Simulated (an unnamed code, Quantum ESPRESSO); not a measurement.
# Mode couplings of LuPd3 (Pm-3m) in a second program

What λ does ph.x give for LuPd3 (Pm-3m), and how does it hang on the broadening?

Method: DFT PBEsol, scalar-relativistic, plane waves, PAW; PAW set soft_1, in the first sound run; inputs show where later runs differ, in the unnamed code and Quantum ESPRESSO 7.5.

Report form: the programs' logs are mostly left out.

In doubt: a PseudoDojo file used here is known to give poor structures and forces (steps 3, 4), which bears on pressures, cells, forces and phonons.

**1. The starting structure**

Symmetry: Pm-3m, No. 221, cubic system. Conventional cell: a = 4.029 Å, b = 4.029 Å, c = 4.029 Å, α = 90.00°, β = 90.00°, γ = 90.00°. Lu has 12 Pd at 2.85 Å nearest. Nearest to Pd lie 4 Lu at 2.85 Å and 8 Pd at 2.85 Å. Farther neighbours are not listed.

**2. Relaxing cell and atoms**

Lattice constant and positions set the bands and the force constants, so the cell is relaxed first.

Input file input.yaml:

```yaml
crystal:
  lattice:
    - [4.029, 0.0, 0.0]
    - [0.0, 4.029, 0.0]
    - [0.0, 0.0, 4.029]
  atoms:
    - { symbol: Lu, position: [0.0, 0.0, 0.0] }
    - { symbol: Pd, position: [0.0, 0.5, 0.5] }
    - { symbol: Pd, position: [0.5, 0.0, 0.5] }
    - { symbol: Pd, position: [0.5, 0.5, 0.0] }
kpoints:
  mp_grid: { grid: [8, 8, 8] }
hamiltonian:
  xc: pbesol
  pseudopotentials: { kind: paw, paw: { folder: soft_1 }, xc_functional: pbe }
scf:
  occupations: { method: gaussian, width: 0.1 }
output:
  forces: true
  stress: true
  eigenvalues: true
relax:
  adjacent_minimum: "off"
  f_tol: 0.005
  max_steps: 80
  cell: { stress_tol: 0.05 }
```

On the command line:

```bash
$ dft run input.yaml --threads 4 --pin off --max-ram 20480MiB --backend cpu --events-out ev --progress --plain --runs-dir out
```

Wall time 11 s (4 threads of Arm Neoverse V1, shared host); peak memory 0.45 GiB; 40 s of CPU time.

Relaxation path:

| step | energy less that of the first step (eV) | largest force component (eV/Å) | pressure (GPa) | volume (Å³) |
| --- | --- | --- | --- | --- |
| 1 | 0.0000 | 0.0000 | -1.35 | 65.40 |
| 2 | 0.0020 | 0.0000 | 2.01 | 64.04 |
| 3 | -0.0026 | 0.0000 | -0.03 | 64.85 |
| 4 | -0.0024 | 0.0000 | -0.03 | 64.85 |

The log counts 1 steps on a newly chosen plane-wave basis, not all of them marked here; energy and pressure can jump at such steps. Relaxation step 2 was tried and not accepted.

| conventional cell, symmetrised | before | after | change |
| --- | --- | --- | --- |
| a (Å) | 4.029 | 4.018 | -0.3 % |
| b (Å) | 4.029 | 4.018 | -0.3 % |
| c (Å) | 4.029 | 4.018 | -0.3 % |
| volume (Å³/atom) | 16.35 | 16.21 | -0.8 % |

The relaxed structure:

```xyz
4
Lattice="4.0176 0.0000 0.0000 0.0000 4.0176 0.0000 0.0000 0.0000 4.0176" Properties=species:S:1:pos:R:3 pbc="T T T"
Lu    0.0000    0.0000    0.0000
Pd    0.0000    2.0088    2.0088
Pd    2.0088    0.0000    2.0088
Pd    2.0088    2.0088    0.0000
```

This step gave:

| Property | Result |
| --- | --- |
| pressure | -0.03103 GPa |
| volume per atom | 16.21 Å³/atom |
| metallic on mesh | yes |
| gap on the k-mesh | 0 eV |

The largest force is now zero by symmetry and the largest stress component 0.031 GPa, small enough for phonons.

**3. Matrix elements on the k mesh: PseudoDojo files, cutoff 1360.57 eV, Fermi–Dirac smearing of 0.1 eV**

The exported deformation potentials allow the same Gaussian double-delta sums that other programs print.

This step: DFT PBEsol, scalar-relativistic, plane waves, PseudoDojo norm-conserving pseudopotentials (unnamed code).

Input file input.yaml:

```yaml
crystal:
  lattice:
    - [4.0175996636, 0.0, 0.0]
    - [0.0, 4.0175996636, 0.0]
    - [0.0, 0.0, 4.0175996636]
  atoms:
    - { symbol: Lu, position: [0.0, 0.0, 0.0] }
    - { symbol: Pd, position: [0.0, 0.5, 0.5] }
    - { symbol: Pd, position: [0.5, 0.0, 0.5] }
    - { symbol: Pd, position: [0.5, 0.5, 0.0] }
kpoints:
  mp_grid: { grid: [6, 6, 6] }
hamiltonian:
  xc: pbesol
  pseudopotentials: { kind: nc, accuracy: standard }
scf:
  occupations: { method: fermi_dirac, width: 0.1 }
  n_extra_bands: 22
output:
  eigenvalues: true
basis:
  ecutwfc: 1360.569
phonons:
  method: dfpt
  qmesh: [2, 2, 2]
  temperatures: { t_max: 1000, t_step: 50 }
  qpath:
    path:
      - [[0.0, 0.0, 0.0], [0.0, 0.5, 0.0], [0.5, 0.5, 0.0], [0.0, 0.0, 0.0], [0.5, 0.5, 0.5], [0.0, 0.5, 0.0]]
      - [[0.5, 0.5, 0.5], [0.5, 0.5, 0.0]]
    npoints: 10
  electron_phonon_deformation_potentials: { window_half_width: 2.5 }
```

Elapsed: 9.1 min, on 4 threads; peak memory 4.4 GiB.

Numbers from this step:

* zero point energy: 0.09468 eV/cell
* share of imaginary modes in the plain interpolation between solved wavevectors: 0
* highest frequency, solved or plainly interpolated: 195.1 cm⁻¹
* Debye temperature (second moment): 245 K

Allen's double-delta sum on the run's k mesh, delta = exp(-(x/sigma)^2)/(sigma sqrt(pi)); at the zone centre the sum is no linewidth. Double-delta sums, the first 40 of 48 rows:

| q1 | q2 | q3 | star | mode | omega (meV) | lambda_q, sigma 0.05 eV | lambda_q, sigma 0.1 eV | lambda_q, sigma 0.2 eV | lambda_q, sigma 0.3 eV | lambda_q, sigma 0.4 eV | half width at sigma 0.2 (meV) | <D²> at sigma 0.2 ((eV/Å)²) | nesting at sigma 0.2 (1/eV²) |
| --- | --- | --- | --- | --- | --- | --- | --- | --- | --- | --- | --- | --- | --- |
| 0 | 0 | 0 | 1 | 1 | -5.53e-7 | - | - | - | - | - | 9.93e-7 | 9.19e-6 | 4.069 |
| 0 | 0 | 0 | 1 | 2 | -1.23e-7 | - | - | - | - | - | 9.93e-7 | 9.19e-6 | 4.069 |
| 0 | 0 | 0 | 1 | 3 | 3.12e-7 | - | - | - | - | - | 9.93e-7 | 9.19e-6 | 4.069 |
| 0 | 0 | 0 | 1 | 4 | 14.39 | 4.38e-14 | 6.78e-6 | 2.56e-4 | 3.60e-4 | 4.85e-4 | 2.63e-4 | 0.002429 | 4.069 |
| 0 | 0 | 0 | 1 | 5 | 14.39 | 4.38e-14 | 6.78e-6 | 2.56e-4 | 3.60e-4 | 4.85e-4 | 2.63e-4 | 0.002429 | 4.069 |
| 0 | 0 | 0 | 1 | 6 | 14.39 | 4.38e-14 | 6.78e-6 | 2.56e-4 | 3.60e-4 | 4.85e-4 | 2.63e-4 | 0.002429 | 4.069 |
| 0 | 0 | 0 | 1 | 7 | 17.61 | 1.95e-12 | 2.89e-4 | 0.01147 | 0.01674 | 0.01741 | 0.01763 | 0.163 | 4.069 |
| 0 | 0 | 0 | 1 | 8 | 17.61 | 1.95e-12 | 2.89e-4 | 0.01147 | 0.01674 | 0.01741 | 0.01763 | 0.163 | 4.069 |
| 0 | 0 | 0 | 1 | 9 | 17.61 | 1.95e-12 | 2.89e-4 | 0.01147 | 0.01674 | 0.01741 | 0.01763 | 0.163 | 4.069 |
| 0 | 0 | 0 | 1 | 10 | 22.87 | 1.38e-15 | 8.28e-7 | 5.89e-5 | 1.59e-4 | 2.90e-4 | 1.53e-4 | 0.001411 | 4.069 |
| 0 | 0 | 0 | 1 | 11 | 22.87 | 1.38e-15 | 8.28e-7 | 5.89e-5 | 1.59e-4 | 2.90e-4 | 1.53e-4 | 0.001411 | 4.069 |
| 0 | 0 | 0 | 1 | 12 | 22.87 | 1.38e-15 | 8.28e-7 | 5.89e-5 | 1.59e-4 | 2.90e-4 | 1.53e-4 | 0.001411 | 4.069 |
| 0 | 0 | -0.5 | 3 | 1 | 10.44 | 0.03029 | 0.03648 | 0.02797 | 0.02434 | 0.02128 | 0.0151 | 0.1976 | 2.876 |
| 0 | 0 | -0.5 | 3 | 2 | 10.44 | 0.03029 | 0.03648 | 0.02797 | 0.02434 | 0.02128 | 0.0151 | 0.1976 | 2.876 |
| 0 | 0 | -0.5 | 3 | 3 | 12.59 | 0.002138 | 0.004956 | 0.008993 | 0.007914 | 0.006938 | 0.007063 | 0.09241 | 2.876 |
| 0 | 0 | -0.5 | 3 | 4 | 12.59 | 0.002138 | 0.004956 | 0.008993 | 0.007914 | 0.006938 | 0.007063 | 0.09241 | 2.876 |
| 0 | 0 | -0.5 | 3 | 5 | 15.33 | 0.03115 | 0.05038 | 0.03377 | 0.02764 | 0.02838 | 0.03933 | 0.5146 | 2.876 |
| 0 | 0 | -0.5 | 3 | 6 | 16.81 | 0.05187 | 0.09135 | 0.07354 | 0.05357 | 0.04133 | 0.1029 | 1.347 | 2.876 |
| 0 | 0 | -0.5 | 3 | 7 | 17.33 | 0.08862 | 0.1085 | 0.05805 | 0.03663 | 0.02634 | 0.08635 | 1.13 | 2.876 |
| 0 | 0 | -0.5 | 3 | 8 | 18.38 | 0.01116 | 0.0134 | 0.01237 | 0.01172 | 0.01035 | 0.02072 | 0.2711 | 2.876 |
| 0 | 0 | -0.5 | 3 | 9 | 18.69 | 0.008576 | 0.01185 | 0.01192 | 0.01006 | 0.008727 | 0.02063 | 0.2699 | 2.876 |
| 0 | 0 | -0.5 | 3 | 10 | 18.69 | 0.008576 | 0.01185 | 0.01192 | 0.01006 | 0.008727 | 0.02063 | 0.2699 | 2.876 |
| 0 | 0 | -0.5 | 3 | 11 | 20.55 | 0.01057 | 0.01294 | 0.009672 | 0.007612 | 0.007352 | 0.02024 | 0.2648 | 2.876 |
| 0 | 0 | -0.5 | 3 | 12 | 20.55 | 0.01057 | 0.01294 | 0.009672 | 0.007612 | 0.007352 | 0.02024 | 0.2648 | 2.876 |
| 0 | -0.5 | -0.5 | 3 | 1 | 11.05 | 0.07369 | 0.02056 | 0.01481 | 0.01681 | 0.0166 | 0.008957 | 0.1193 | 2.827 |
| 0 | -0.5 | -0.5 | 3 | 2 | 11.05 | 0.07369 | 0.02056 | 0.01481 | 0.01681 | 0.0166 | 0.008957 | 0.1193 | 2.827 |
| 0 | -0.5 | -0.5 | 3 | 3 | 11.58 | 0.01335 | 0.07275 | 0.04551 | 0.04058 | 0.04047 | 0.03024 | 0.4026 | 2.827 |
| 0 | -0.5 | -0.5 | 3 | 4 | 13.12 | 7.58e-4 | 0.007061 | 0.02302 | 0.02198 | 0.01834 | 0.01964 | 0.2615 | 2.827 |
| 0 | -0.5 | -0.5 | 3 | 5 | 13.81 | 2.24e-10 | 6.20e-6 | 1.96e-4 | 6.12e-4 | 0.001184 | 1.85e-4 | 0.00246 | 2.827 |
| 0 | -0.5 | -0.5 | 3 | 6 | 16.73 | 0.2698 | 0.1006 | 0.05289 | 0.03934 | 0.03141 | 0.07333 | 0.9763 | 2.827 |
| 0 | -0.5 | -0.5 | 3 | 7 | 16.73 | 0.2698 | 0.1006 | 0.05289 | 0.03934 | 0.03141 | 0.07333 | 0.9763 | 2.827 |
| 0 | -0.5 | -0.5 | 3 | 8 | 16.76 | 3.62e-13 | 8.81e-5 | 0.004956 | 0.007635 | 0.007819 | 0.006901 | 0.09187 | 2.827 |
| 0 | -0.5 | -0.5 | 3 | 9 | 19.79 | 0.00568 | 0.004659 | 0.00519 | 0.005945 | 0.005934 | 0.01007 | 0.134 | 2.827 |
| 0 | -0.5 | -0.5 | 3 | 10 | 19.79 | 0.00568 | 0.004659 | 0.00519 | 0.005945 | 0.005934 | 0.01007 | 0.134 | 2.827 |
| 0 | -0.5 | -0.5 | 3 | 11 | 20.81 | 0.2373 | 0.09898 | 0.04485 | 0.02716 | 0.02043 | 0.09621 | 1.281 | 2.827 |
| 0 | -0.5 | -0.5 | 3 | 12 | 21.26 | 0.108 | 0.05984 | 0.03359 | 0.02213 | 0.01731 | 0.07526 | 1.002 | 2.827 |
| -0.5 | -0.5 | -0.5 | 1 | 1 | 9.404 | 0.02798 | 0.03251 | 0.01575 | 0.01077 | 0.009324 | 0.006899 | 0.09874 | 2.63 |
| -0.5 | -0.5 | -0.5 | 1 | 2 | 9.404 | 0.02798 | 0.03251 | 0.01575 | 0.01077 | 0.009324 | 0.006899 | 0.09874 | 2.63 |
| -0.5 | -0.5 | -0.5 | 1 | 3 | 9.404 | 0.02798 | 0.03251 | 0.01575 | 0.01077 | 0.009324 | 0.006899 | 0.09874 | 2.63 |
| -0.5 | -0.5 | -0.5 | 1 | 4 | 11.39 | 0.003424 | 0.004627 | 0.01521 | 0.02596 | 0.03284 | 0.009775 | 0.1399 | 2.63 |

Mean over the q mesh without its centre; few wavevectors enter, so none of the widths can be taken as converged. The coupling constant λ, lambda by Gaussian width:

| Gaussian width (eV) | coupling constant λ, lambda |
| --- | --- |
| 0.050 | 0.595 |
| 0.100 | 0.404 |
| 0.200 | 0.287 |
| 0.300 | 0.237 |
| 0.400 | 0.209 |

Among the solved wavevectors the lowest mode, translations apart, is 75.8 cm⁻¹, so these are real on this k mesh.

**4. Second program, ground state**

ph.x needs a tightly converged ground state on the same k mesh; the cell is that of the step before.

This step: DFT PBEsol, scalar-relativistic, plane waves, PseudoDojo 0.4.1 norm-conserving pseudopotentials (Quantum ESPRESSO 7.5).

Input file pw.in:

```
&CONTROL
  calculation = 'scf'
  prefix      = 'x'
  outdir      = './tmp'
  pseudo_dir  = './pseudo'
  tprnfor     = .true.
  tstress     = .true.
/
&SYSTEM
  ibrav       = 1
  celldm(1)   = 7.59216304
  nat         = 4
  ntyp        = 2
  ecutwfc     = 100.0
  ecutrho     = 400.0
  occupations = 'smearing'
  smearing    = 'fd'
  degauss     = 0.00734986
  nbnd        = 56
/
&ELECTRONS
  conv_thr    = 1.0d-11
  mixing_beta = 0.5
/
ATOMIC_SPECIES
 Lu    174.9668  Lu.upf
 Pd    106.4200  Pd.upf
ATOMIC_POSITIONS crystal
 Lu     0.000000000   0.000000000   0.000000000
 Pd     0.000000000   0.500000000   0.500000000
 Pd     0.500000000   0.000000000   0.500000000
 Pd     0.500000000   0.500000000   0.000000000
K_POINTS automatic
 6 6 6 0 0 0
```

On the command line:

```bash
$ OMP_NUM_THREADS=1 mpirun -n 4 pw.x -nk 4 -in pw.in > pw.x.log
```

Numbers from this step:

* pressure: -0.488 GPa

With these potentials, mesh and smearing the cell is at -0.49 GPa.

**5. Second program, linear response: Fermi–Dirac smearing of 0.1 eV**

ph.x gives each mode's frequency and linewidth; λ of a mode follows from Gaussian double-delta sums over the k mesh, here at four widths.

Input file ph.in:

```
phonons and couplings
&INPUTPH
  prefix          = 'x'
  outdir          = './tmp'
  tr2_ph          = 1.0d-15
  fildyn          = 'x.dyn'
  fildvscf        = 'dvscf'
  ldisp           = .true.
  nq1             = 2
  nq2             = 2
  nq3             = 2
  electron_phonon = 'simple'
  el_ph_ngauss    = 0
  el_ph_sigma     = 0.00734986
  el_ph_nsigma    = 4
  alpha_mix(1)    = 0.5
  amass(1)        = 174.9668
  amass(2)        = 106.42
/
```

On the command line:

```bash
$ OMP_NUM_THREADS=1 mpirun -n 4 ph.x -nk 4 -in ph.in > ph.x.log
```

The run was cut off at its time limit.

The run did not finish in the time allowed, so it gives no couplings or resistivity.

**6. Summary of results**

* phonon run of the rows without a label of their own: PBEsol, q 2×2×2, k 6×6×6
* softest mode on the q mesh: 75.8 cm⁻¹ at q = (0.5, 0.5, 0.5)
* highest frequency, solved or plainly interpolated: 195 cm⁻¹
* coupling λ by Gaussian sums at 0.2 eV, the unnamed code, PseudoDojo, cutoff 1361 eV, q 2×2×2, k 6×6×6: 0.287

**Reading.** In the last run that gave them, λ from the Gaussian sums still varies by a factor of 1.9 between widths of 0.1 and 0.4 eV; these sums hold few wavevectors and leave out the zone centre. The PAW files were made for PBE; under other functionals the run regenerates their frozen core.

[Logs are printed without paths, hosts, clocks, repeated set-up lines and the standing remarks that a program may print on its own settings, such as how far it seeks lower states.]

[Hosts, paths, dates, database ids (printed as entryN), source tags and the programs' standing remarks are cut or masked in the printed files.]
